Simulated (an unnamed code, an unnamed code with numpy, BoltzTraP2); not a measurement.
## CdSe (Cadmoselite): electron mobility, acoustic against temperature, fitted and tested on a withheld row

The database entry behind the starting cell differs from later determinations by our own check (inner coordinate of an old entry), so it need not match the best structure at ambient conditions.

System: CdSe (Cadmoselite), 2 Cd and 2 Se in the cell, space group P6_3mc. Cell as run: a = 4.300, b = 4.300, c = 7.020 Å, angles 90.0, 90.0, 120.0°, 4 atoms. From the study “What limits the mobility in CdSe (Cadmoselite)”.

Method: DFT PBEsol, scalar-relativistic, plane waves, PAW (unnamed code). Settings shared by all rows: cutoff 420 eV. The relaxation-time mobilities include in-scattering, computed again from the inputs after a first pass without it. The continuum model cannot tell whether a carrier traps itself on a few atoms, as holes do in many halides and oxides. Two models stand side by side: the polaron model dresses the carrier and counts polar modes alone, while the relaxation-time model keeps the bare mass and adds acoustic and impurity scattering, so their mobilities need not agree. Hellwarth's formula also reads low where kT is well under the phonon energy, by about 3kT/2ħω. These are closed-form models on parabolic, isotropic bands, good for trends.

Models at n = N_ionised = 1e16 cm^-3; no intervalley or optical deformation scattering.

Computed values, one withheld:

```
temperature (K)  electron mobility, acoustic (cm²/Vs)
            100                               1920000
            150                               1060000
            200                                690000
            300                                377000
            400                                     ?
            500                                176000
            700                                106000
```

What electron mobility, acoustic should the row at temperature = 400 K hold? Fit a suitable law to the other rows.

**Law.** Phonon-limited mobilities often follow a power of the temperature over a limited range, a straight line of ln μ against ln T. Only rows from 200 K up are used. In symbols, ln μ = c0 + c1 ln T, with electron mobility, acoustic in cm²/Vs.

**Fit.** Least squares on 4 rows: the means are 5.94195 for ln T and 12.4834 for ln μ; the sums about the means are Sxx = 0.916402 and Sxy = -1.36962. So c1 = Sxy/Sxx = -1.4946 and c0 = 12.4834 − c1 × 5.94195 = 21.364.

```
temperature (K)    ln T     ln μ  computed       fit  computed − fit
            200  5.2983  13.4444    690000  690492.8          -492.8
            300  5.7038  12.8400    377000  376660.9           339.1
            500  6.2146  12.0782    176000  175546.4           453.6
            700  6.5511  11.5712    106000  106162.5          -162.5
```

The exponent is c1 = -1.49, so μ goes as T^-1.5 over this range. This recovers the T^(−3/2) law that the deformation-potential formula has built in.

**Prediction.** At temperature = 400 K, ln T = 5.9915, the fit gives ln μ = 12.4091, so the law predicts 245022.2 cm²/Vs. The computed value is 245000 cm²/Vs, 22.2 below the prediction (under 0.1 % of it). The row lies between fitted rows, so this is an interpolation.

Wall times in the study that this comes from, which may hold more runs than are used here (PBEsol, CdSe, 4 atoms), all on 4 threads of Arm Neoverse V2, shared host:

| program | run | k-mesh | cutoff | dense mesh | runs | wall time |
| --- | --- | --- | --- | --- | --- | --- |
| unnamed code | SCF | 6×6×4 | 420 eV | – | 1 | 2.1 s |
| unnamed code | relaxation of atoms | 9×9×6 | 420 eV | – | 1 | 23 s |
| unnamed code | SCF, dense-mesh levels and bands, from a saved state | 9×9×6 | 420 eV | 18×18×8 | 1 | 24 s |
| unnamed code | SCF and states at listed k-points, from a saved state | 9×9×6 | 420 eV | – | 1 | 13 s |
| BoltzTraP2 | BoltzTraP2 interpolation and integration | – | – | 18×18×8 | 1 | 3.6 s |
| unnamed code | relaxation of atoms and states at listed k-points | 9×9×4 | 420 eV | – | 6 | 7.6 to 22 s each |
| unnamed code | DFPT phonons | 9×9×6 | 420 eV | – | 1 | 5.1 min |

[Launcher and loader lines and one remark on files are left out of these logs.]

[Logs are printed without paths, hosts, clocks, repeated set-up lines and the standing remarks that a program may print on its own settings, such as how far it seeks lower states.]

[Hosts, paths, dates, database ids (printed as entryN), source tags and the programs' standing remarks are cut or masked in the printed files.]
